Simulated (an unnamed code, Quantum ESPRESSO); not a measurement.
# ZrO2 (P4_2/nmc): modes at Γ and the response to a field

Which modes does ZrO2 (P4_2/nmc) have at the zone centre?

Method: DFT LDA, scalar-relativistic, plane waves, GBRV ultrasoft pseudopotentials, in Quantum ESPRESSO 7.5.

This is a report of a sequence of runs, with most program output left out.

### 1. Set-up

The structure is tetragonal, space group P4_2/nmc (No. 137). The conventional cell has a = 3.596 Å, b = 3.596 Å, c = 5.177 Å, α = 90.00°, β = 90.00°, γ = 90.00°. Nearest to Zr lie 8 O at 2.08 to 2.37 Å. Nearest to O lie 4 Zr at 2.08 to 2.37 Å. Farther neighbours and most contacts between anions are not listed.

### 2. A probe with smearing

A cheap run with smearing and empty bands tells whether the crystal has a gap, which decides between fixed occupations and smearing later on.

probe.in

```
 &control
    calculation='scf',
    prefix='x',
    outdir='./tmp',
    pseudo_dir='./pseudo',
    tprnfor=.true.,
    tstress=.true.,
    verbosity='high',
 /
 &system
    ibrav=6,
    celldm(1)=6.79564412,
    celldm(3)=1.43961514,
    nat=6,
    ntyp=2,
    ecutwfc=45.0,
    ecutrho=270.0,
    occupations='smearing',
    smearing='gaussian',
    degauss=0.01,
 /
 &electrons
    conv_thr=1.0d-07,
    mixing_beta=0.7,
    electron_maxstep=100,
 /
ATOMIC_SPECIES
 Zr     91.2240  Zr.upf
 O      15.9990  O.upf
ATOMIC_POSITIONS crystal
 Zr     0.000000000   0.000000000   0.000000000
 Zr     0.500000000   0.500000000   0.500000000
 O      0.000000000   0.500000000   0.203000000
 O      0.000000000   0.500000000   0.703000000
 O      0.500000000   0.000000000   0.297000000
 O      0.500000000   0.000000000   0.797000000
K_POINTS automatic
 6 6 4 0 0 0
```

Launch:

```bash
$ OMP_NUM_THREADS=1 mpirun -n 4 pw.x -nk 4 -in probe.in > probe.out
```

Read from the output:

```yaml
volume_per_atom: 11.16 Å³
pressure: -7.276 GPa
gap_on_the_k_mesh: 3.927 eV
```

A gap of 3.9 eV opens on this mesh, so the crystal is taken as an insulator; the start stands at -7.3 GPa.

### 3. Relaxation

The relaxation runs at a cutoff a fifth above that of the response, since stress converges more slowly with the basis than frequencies do. Forces and stress are brought to rest with tight thresholds.

relax.in

```
 &control
    calculation='vc-relax',
    prefix='x',
    outdir='./tmp',
    pseudo_dir='./pseudo',
    tprnfor=.true.,
    tstress=.true.,
    forc_conv_thr=2.0d-05,
    etot_conv_thr=1.0d-07,
    nstep=40,
 /
 &system
    ibrav=6,
    celldm(1)=6.79564412,
    celldm(3)=1.43961514,
    nat=6,
    ntyp=2,
    ecutwfc=54,
    ecutrho=324.0,
    occupations='fixed',
    nbnd=26,
 /
 &electrons
    conv_thr=1.0d-11,
    mixing_beta=0.7,
    electron_maxstep=100,
 /
 &ions
 /
 &cell
    press_conv_thr=0.2,
 /
ATOMIC_SPECIES
 Zr     91.2240  Zr.upf
 O      15.9990  O.upf
ATOMIC_POSITIONS crystal
 Zr     0.000000000   0.000000000   0.000000000
 Zr     0.500000000   0.500000000   0.500000000
 O      0.000000000   0.500000000   0.203000000
 O      0.000000000   0.500000000   0.703000000
 O      0.500000000   0.000000000   0.297000000
 O      0.500000000   0.000000000   0.797000000
K_POINTS automatic
 6 6 4 0 0 0
```

Launch:

```bash
$ OMP_NUM_THREADS=1 mpirun -n 4 pw.x -nk 4 -in relax.in > relax.out
```

Relaxation path:

```tsv
step	energy less that of the first step (eV)	largest force (eV/Å)	pressure (GPa)	volume (Å³)
1	0.0000	0.0712	-7.38	66.95
2	-0.0414	0.1182	2.29	64.46
3	-0.0460	0.0667	-0.14	65.02
4	-0.0464	0.0620	-0.13	65.00
5	-0.0469	0.0549	-0.12	64.97
6	-0.0476	0.0445	-0.09	64.92
7	-0.0484	0.0292	-0.05	64.85
8	-0.0490	0.0071	0.00	64.75
9	-0.0491	0.0004	0.00	64.73
10	-0.0491	0.0000	0.00	64.73
11	-0.0459	0.0001	-0.02	64.73
```

```tsv
conventional cell, symmetrised	before	after	change
a (Å)	3.596	3.558	-1.0 %
b (Å)	3.596	3.558	-1.0 %
c (Å)	5.177	5.112	-1.3 %
volume (Å³/atom)	11.16	10.79	-3.3 %
```

The atoms that moved most (Å, as changes of fractional coordinates times the final cell):

```tsv
atom	dx	dy	dz	length
O4	0.000	0.000	0.022	0.022
O6	0.000	0.000	-0.022	0.022
O3	0.000	0.000	0.022	0.022
O5	0.000	0.000	-0.022	0.022
```

The relaxed structure:

```xyz
6
Lattice="3.5584 0.0000 0.0000 0.0000 3.5584 0.0000 0.0000 0.0000 5.1117" Properties=species:S:1:pos:R:3 pbc="T T T"
Zr    0.0000    0.0000    0.0000
Zr    1.7792    1.7792    2.5558
O     0.0000    1.7792    1.0595
O     0.0000    1.7792    3.6153
O     1.7792    0.0000    1.4964
O     1.7792    0.0000    4.0522
```

The last row of the table of steps is pw.x's closing run on a basis chosen anew for the final cell, so its energy can jump.

Numbers from this step:

| Item | Value |
| --- | --- |
| volume per atom | 10.79 Å³ |
| pressure | -0.02367 GPa |
| gap on the k-mesh | 3.979 eV |

The volume changes by -3.3 % from the cell with which this run began.

### 4. Self-consistent run for the response

Perturbation theory inherits every error of the wavefunctions, so the threshold is set near the limit of the arithmetic. With a gap, occupations are fixed, which also allows the response to an electric field.

scf.in

```
 &control
    calculation='scf',
    prefix='x',
    outdir='./tmp',
    pseudo_dir='./pseudo',
    tprnfor=.true.,
    tstress=.true.,
 /
 &system
    ibrav=6,
    celldm(1)=6.72443948,
    celldm(3)=1.43649709,
    nat=6,
    ntyp=2,
    ecutwfc=45.0,
    ecutrho=270.0,
    occupations='fixed',
    nbnd=26,
 /
 &electrons
    conv_thr=1.0d-12,
    mixing_beta=0.7,
    electron_maxstep=100,
 /
ATOMIC_SPECIES
 Zr     91.2240  Zr.upf
 O      15.9990  O.upf
ATOMIC_POSITIONS crystal
 Zr     0.000000000   0.000000000   0.000000000
 Zr     0.500000000   0.500000000   0.500000000
 O      0.000000000   0.500000000   0.207265185
 O      0.000000000   0.500000000   0.707265186
 O      0.500000000   0.000000000   0.292734815
 O      0.500000000   0.000000000   0.792734814
K_POINTS automatic
 8 8 4 0 0 0
```

Launch:

```bash
$ OMP_NUM_THREADS=1 mpirun -n 4 pw.x -nk 4 -in scf.in > scf.out
```

Numbers from this step:

```
pressure          : 0.1117 GPa
gap on the k-mesh : 3.978 eV
```

The cell stands at 0.11 GPa, close enough for phonons.

### 5. Zone-centre response

At q = 0 one unit cell holds all displacements; symmetry groups them into irreducible representations that are solved one by one. The response to a field gives ε∞ and the Born charges, which polar modes need.

ph.in

```
phonons
 &inputph
    prefix='x',
    outdir='./tmp',
    fildyn='g.dyn',
    tr2_ph=1.0d-18,
    epsil=.true.,
 /
0.000000000000 0.000000000000 0.000000000000
```

Launch:

```bash
$ OMP_NUM_THREADS=1 mpirun -n 4 ph.x -nk 4 -in ph.in > ph.out
```

This step gave:

| Property | Result |
| --- | --- |
| miss of the charge sum rule | 0.01422 e |
| largest acoustic frequency at the zone centre before the sum rule | -9.15 cm⁻¹ |
| highest optical zone-centre mode (no LO-TO term) | 662.0 cm⁻¹ |
| lowest optical zone-centre mode | 143.2 cm⁻¹ |
| mean high-frequency dielectric constant | 5.598 |
| largest Born charge in size (third of the trace) | 5.527 e |

Born charge (rows field, columns displacement), before the sum rule (e), principal values of the symmetric part by kind of site:

```tsv
atom	atoms with these values	low	middle	high	mean
Zr1	2	5.09	5.75	5.75	5.53
O3	4	-3.55	-2.55	-2.20	-2.77
```

In full for O3:

```
-2.20  0.00  0.00
 0.00 -3.55  0.00
 0.00  0.00 -2.55
```

High-frequency dielectric tensor:

```
5.77 0.00 0.00
0.00 5.77 0.00
0.00 0.00 5.26
```

The acoustic modes at Γ come out as far as 9.2 cm⁻¹ from zero, where they should vanish, a small numerical error; the Born charges miss their sum rule by 0.014 e, which is good.

### 6. Zone-centre analysis

A rigid shift of the crystal must cost nothing, but grids and finite bases break this; the acoustic sum rule is imposed before the matrix is diagonalised again. With Born charges the intensities follow, and the static dielectric tensor.

dynmat.in

```
 &input
    fildyn='g.dyn',
    asr='crystal',
    fileig='dynmat.eig',
    lperm=.true.,
 /
```

Launch:

```bash
$ dynmat.x -in dynmat.in > dynmat.out
```

Read from the output:

| Quantity | Value |
| --- | --- |
| mean static dielectric constant | 40.02 |

Unit eigenvectors of the mass-weighted matrix after the sum rule; no LO-TO term. The modes at Γ (shares of kinetic energy by element, %):

```tsv
mode	frequency (cm⁻¹)	Zr %	O %
1	0.0	74	26
2	0.0	74	26
3	0.0	74	26
4	143.2	98	2
5	143.2	98	2
6	146.0	14	86
7	146.0	14	86
8	266.2	0	100
9	322.8	93	7
10	334.5	26	74
11	441.6	12	88
12	441.6	12	88
13	463.0	1	99
14	463.0	1	99
15	599.3	7	93
16	648.8	2	98
17	648.8	2	98
18	662.0	0	100
```

Displacements in mode 4 (143.2 cm⁻¹), the largest set to 1:
```
Zr1 -0.06  1.00  0.00
Zr2  0.06 -1.00  0.00
O3  -0.01  0.30  0.00
O4   0.02 -0.21  0.00
O5   0.01 -0.30  0.00
O6  -0.02  0.21  0.00
```

Displacements in mode 11 (441.6 cm⁻¹), the largest set to 1:
```
Zr1  0.10 -0.15  0.00
Zr2  0.10 -0.15  0.00
O3   0.09  1.00  0.00
O4  -0.68 -0.13  0.00
O5   0.09  1.00  0.00
O6  -0.68 -0.13  0.00
```

Degenerate modes summed, no LO-TO term. Lines of the infrared spectrum (strongest = 100):

```tsv
position (cm⁻¹)	lines merged	IR intensity, relative
143	2	0.0
146	2	55
266	1	0.0
323	1	0.0
334	1	59
442	2	100
463	2	0.0
599	1	0.0
649	2	0.0
662	1	0.0
```

Static dielectric tensor (ions relaxed, fixed cell):

```
49.95  0.00  0.00
 0.00 49.95  0.00
 0.00  0.00 20.14
```

The rule moves no optical mode by more than 0.1 cm⁻¹.

### 7. Sum rules set otherwise: a sum rule for molecules or wires on a crystal

This rule also removes rotations, which suits wires and not a crystal; it is tried to see the harm.

dynmat.in

```
 &input
    fildyn='g.dyn',
    asr='one-dim',
    fileig='dynmat.eig',
    lperm=.true.,
 /
```

Launch:

```bash
$ dynmat.x -in dynmat.in > dynmat.out
```

The run ended normally, but on settings that are not sound.

The fault: a sum rule for molecules or wires on a crystal; 1 optical mode is projected out to zero frequency, as if it were a rotation.

For a crystal the rule has to be 'simple' or 'crystal'.

Zone-centre frequencies as printed; negative means imaginary. Modes:

```tsv
mode	frequency (cm⁻¹)
1	0
2	0
3	0
4	0
5	143.2
6	146
7	146
8	266.2
9	274.1
10	322.8
11	334.5
12	441.6
13	441.6
14	463
15	599.3
16	603.1
17	648.8
18	662
```

### 8. Modes along a direction of q (1 0 0)

A longitudinal polar mode sets up a macroscopic field that stiffens it; the term hangs on the direction from which q goes to zero.

dynmat.in

```
 &input
    fildyn='g.dyn',
    asr='crystal',
    fileig='dynmat.eig',
    q(1)=1.0,
    q(2)=0.0,
    q(3)=0.0,
 /
```

Launch:

```bash
$ dynmat.x -in dynmat.in > dynmat.out
```

This step gave:

```
highest mode moved by the LO-TO term : 728.9 cm⁻¹
```

Zone-centre frequencies as printed; negative means imaginary. Modes:

```tsv
mode	frequency (cm⁻¹)
1	0
2	0
3	0
4	143.2
5	143.2
6	146
7	260.4
8	266.2
9	322.8
10	334.5
11	441.6
12	463
13	463
14	599.3
15	648.8
16	648.8
17	662
18	728.9
```

The field moves 2 modes; the highest of them now lies at 729 cm⁻¹, where the highest that moved away lay at 442.

### 9. Modes along a direction of q (0 0 1)

dynmat.in

```
 &input
    fildyn='g.dyn',
    asr='crystal',
    fileig='dynmat.eig',
    q(1)=0.0,
    q(2)=0.0,
    q(3)=1.0,
 /
```

Launch:

```bash
$ dynmat.x -in dynmat.in > dynmat.out
```

Read from the output:

```
highest mode moved by the LO-TO term : 654.5 cm⁻¹
```

Zone-centre frequencies as printed; negative means imaginary. Modes:

```tsv
mode	frequency (cm⁻¹)
1	0
2	0
3	0
4	143.2
5	143.2
6	146
7	146
8	266.2
9	322.8
10	441.6
11	441.6
12	463
13	463
14	599.3
15	648.8
16	648.8
17	654.5
18	662
```

The field moves one mode, from 334 to 654 cm⁻¹; the others stay.

### 10. The LO-TO splitting (1 1 1)

dynmat.in

```
 &input
    fildyn='g.dyn',
    asr='crystal',
    fileig='dynmat.eig',
    q(1)=1.0,
    q(2)=1.0,
    q(3)=1.0,
 /
```

Launch:

```bash
$ dynmat.x -in dynmat.in > dynmat.out
```

This step gave:

```
highest mode moved by the LO-TO term : 708.6 cm⁻¹
```

Zone-centre frequencies as printed; negative means imaginary. Modes:

```tsv
mode	frequency (cm⁻¹)
1	0
2	0
3	0
4	143.2
5	143.2
6	146
7	216.5
8	266.2
9	322.8
10	375.9
11	441.6
12	463
13	463
14	599.3
15	648.8
16	648.8
17	662
18	708.6
```

The field moves 3 modes; the highest of them now lies at 709 cm⁻¹, where the highest that moved away lay at 442.

### 11. Cross-check with the unnamed code

The same cell goes through another code, with its own cutoff. The potentials differ. Its k mesh is centred on Γ.

This step: DFT LDA, scalar-relativistic, plane waves, PseudoDojo norm-conserving pseudopotentials (unnamed code).

input.yaml

```yaml
crystal:
  lattice:
    - [3.558420127, 0.0, 0.0]
    - [0.0, 3.558420127, 0.0]
    - [0.0, 0.0, 5.1116601398]
  atoms:
    - { symbol: Zr, position: [0.0, 0.0, 0.0] }
    - { symbol: Zr, position: [0.5, 0.5, 0.5] }
    - { symbol: O, position: [0.0, 0.5, 0.2072651855] }
    - { symbol: O, position: [0.0, 0.5, 0.7072651855] }
    - { symbol: O, position: [0.5, 0.0, 0.2927348145] }
    - { symbol: O, position: [0.5, 0.0, 0.7927348145] }
kpoints:
  mp_grid: { grid: [8, 8, 4] }
hamiltonian:
  xc: lda
  pseudopotentials: { kind: nc, accuracy: standard }
scf:
  occupations: { method: fixed }
output:
  eigenvalues: true
phonons:
  method: dfpt
  dielectric: true
  rigid_motions: translations
```

Launch:

```bash
$ dft run input.yaml --threads 4 --pin off --max-ram 16384MiB --backend cpu --events-out ev --progress --plain --runs-dir out
```

Wall time 3.4 min (4 threads); peak memory 3.9 GiB.

Read from the output:

* gap on the k-mesh: 3.979 eV
* sum-rule residual before enforcement: 1.43e-4 eV/Å²
* miss of the charge sum rule: 0.007493 e
* estimated error of the dielectric tensor: 0.01639
* estimated error of the Born charges: 0.02820 e
* highest optical zone-centre mode (no LO-TO term): 661.6 cm⁻¹
* lowest optical zone-centre mode: 142.7 cm⁻¹
* mean high-frequency dielectric constant: 5.567
* largest Born charge in size (third of the trace): 5.523 e
* mean static dielectric constant: 40.61
* highest mode moved by the LO-TO term: 728.5 cm⁻¹

Transverse modes. Infrared lines, with heights relative to the strongest:

```tsv
position (cm⁻¹)	label	IR intensity ((D/Å)²/amu), degenerate modes summed, relative
143	Eg	0.0
145	Eu	56
265	A1g	0.0
322	B1g	0.0
333	A2u	59
440	Eu	100
462	Eg	0.0
598	B1g	0.0
647	Eg	0.0
662	B2u	0.0
```

### 12. The two compared: QE GBRV and the unnamed code, PseudoDojo

Worked out from the results:

* root-mean-square difference: 1.28 cm⁻¹
* largest difference: 2.16 cm⁻¹

The 12 of 15 modes that differ most. Frequencies side by side:

```tsv
q (reciprocal lattice)	mode	QE GBRV (cm⁻¹)	unnamed code, PseudoDojo (cm⁻¹)
0 0 0	6	146	144.8
0 0 0	7	146	144.8
0 0 0	8	266.2	264.7
0 0 0	9	322.8	322.2
0 0 0	10	334.5	332.9
0 0 0	11	441.6	439.5
0 0 0	12	441.6	439.5
0 0 0	13	463	462.4
0 0 0	14	463	462.4
0 0 0	15	599.3	598.4
0 0 0	16	648.8	647.1
0 0 0	17	648.8	647.1
```

The two runs side by side. Further quantities:

```tsv
quantity	QE GBRV	unnamed code, PseudoDojo
mean ε∞	5.598	5.567
largest Born charge in size (e; the first before, the second after the charge sum rule)	5.527	5.523
summed IR intensity ((D/Å)²/amu)	184.5	184.1
```

At the zone centre the largest difference (acoustic modes at Γ apart) is 0.3 % of the highest mode.

### 13. The same in the unnamed code

The same cell goes through another code, with its own cutoff. It uses its own PAW datasets, so the potentials differ. Its k mesh is centred on Γ.

This step: DFT LDA, scalar-relativistic, plane waves, PAW (unnamed code).

input.yaml, as its differences from that of step 11:

```diff
@@ -16,3 +16,2 @@
   xc: lda
-  pseudopotentials: { kind: nc, accuracy: standard }
 scf:
```

It took 65 s on 4 threads; peak memory 1.4 GiB.

Read from the output:

```yaml
gap_on_the_k_mesh: 3.972 eV
sum_rule_residual_before_enforcement: 1.46e-4 eV/Å²
miss_of_the_charge_sum_rule: 0.008736 e
estimated_error_of_the_dielectric_tensor: 0.01820
estimated_error_of_the_born_charges: 0.02890 e
highest_optical_zone_centre_mode_no_lo_to_term: 660.4 cm⁻¹
lowest_optical_zone_centre_mode: 142.3 cm⁻¹
mean_high_frequency_dielectric_constant: 5.598
largest_born_charge_in_size_third_of_the_trace: 5.522 e
mean_static_dielectric_constant: 40.55
highest_mode_moved_by_the_lo_to_term: 726.9 cm⁻¹
```

Transverse modes. Infrared lines, with heights relative to the strongest:

```tsv
position (cm⁻¹)	label	IR intensity ((D/Å)²/amu), degenerate modes summed, relative
142	Eg	0.0
145	Eu	56
264	A1g	0.0
322	B1g	0.0
333	A2u	59
439	Eu	100
462	Eg	0.0
598	B1g	0.0
646	Eg	0.0
660	B2u	0.0
```

### 14. Side by side: QE GBRV and the unnamed code, PAW

Worked out from the results:

| Item | Value |
| --- | --- |
| root-mean-square difference | 1.67 cm⁻¹ |
| largest difference | 2.37 cm⁻¹ |

The 12 of 15 modes that differ most. Frequencies side by side:

```tsv
q (reciprocal lattice)	mode	QE GBRV (cm⁻¹)	unnamed code, PAW (cm⁻¹)
0 0 0	6	146	144.9
0 0 0	7	146	144.9
0 0 0	8	266.2	264.5
0 0 0	10	334.5	332.6
0 0 0	11	441.6	439.3
0 0 0	12	441.6	439.3
0 0 0	13	463	461.8
0 0 0	14	463	461.8
0 0 0	15	599.3	597.5
0 0 0	16	648.8	646.4
0 0 0	17	648.8	646.4
0 0 0	18	662	660.4
```

The two runs side by side. Further quantities:

```tsv
quantity	QE GBRV	unnamed code, PAW
mean ε∞	5.598	5.599
largest Born charge in size (e; the first before, the second after the charge sum rule)	5.527	5.522
summed IR intensity ((D/Å)²/amu)	184.5	184
```

At the zone centre the largest difference (acoustic modes at Γ apart) is 0.4 % of the highest mode.

### 15. Summary of results

* space group after relaxation: P4_2/nmc
* volume per atom: 10.8 Å³
* gap on the k-mesh: 3.98 eV
* highest optical zone-centre mode (no LO-TO term): 662.0 cm⁻¹
* lowest optical zone-centre mode: 143.2 cm⁻¹
* highest mode moved by the LO-TO term: 728.9 cm⁻¹
* mean high-frequency dielectric constant: 5.60
* largest Born charge in size (third of the trace): 5.53 e
* mean static dielectric constant: 40.0
* imaginary optical modes at the zone centre (no q mesh in this session): none
* largest difference from the unnamed code, PseudoDojo: 2.16 cm⁻¹

At the LDA level the optical modes of ZrO2 (P4_2/nmc) at the zone centre (no LO-TO term) run from 143 to 662 cm⁻¹. Along the directions run, the highest mode that the macroscopic field moves lies at 729 cm⁻¹. Lattice motion raises the mean dielectric constant from 5.598 to 40.02. The Born charge of O is -2.766 e against a formal charge of -2: displacements drive charge along the bonds, a mark of mixed ionic and covalent bonding and of large LO-TO splittings. Of the 15 optical modes, 9 are Raman active alone, 5 are infrared active alone and 1 is silent; inversion symmetry keeps the two sets apart. QE GBRV and the unnamed code, PseudoDojo differ by 1.3 cm⁻¹ in the root mean square and by 2.2 cm⁻¹ at most, 0.3 % of the highest mode compared (acoustic modes at Γ left out); the two use different potentials, and the cell was not relaxed for the second set. QE GBRV and the unnamed code, PAW differ by 1.7 cm⁻¹ in the root mean square and by 2.4 cm⁻¹ at most, 0.4 % of the highest mode compared (acoustic modes at Γ left out); the two use different potentials, and the cell was not relaxed for the second set. These are harmonic frequencies at zero temperature: anharmonic shifts and linewidths and thermal expansion are left out. The LDA runs differ in the fit of the correlation energy, Perdew-Zunger in some and Perdew-Wang in others.

[Host names and launcher messages were left out of these logs when they were recorded.]

[Logs are printed without paths, hosts, clocks, repeated set-up lines and the standing remarks that a program may print on its own settings, such as how far it seeks lower states.]

[Hosts, paths, dates, database ids (printed as entryN), source tags and the programs' standing remarks are cut or masked in the printed files.]
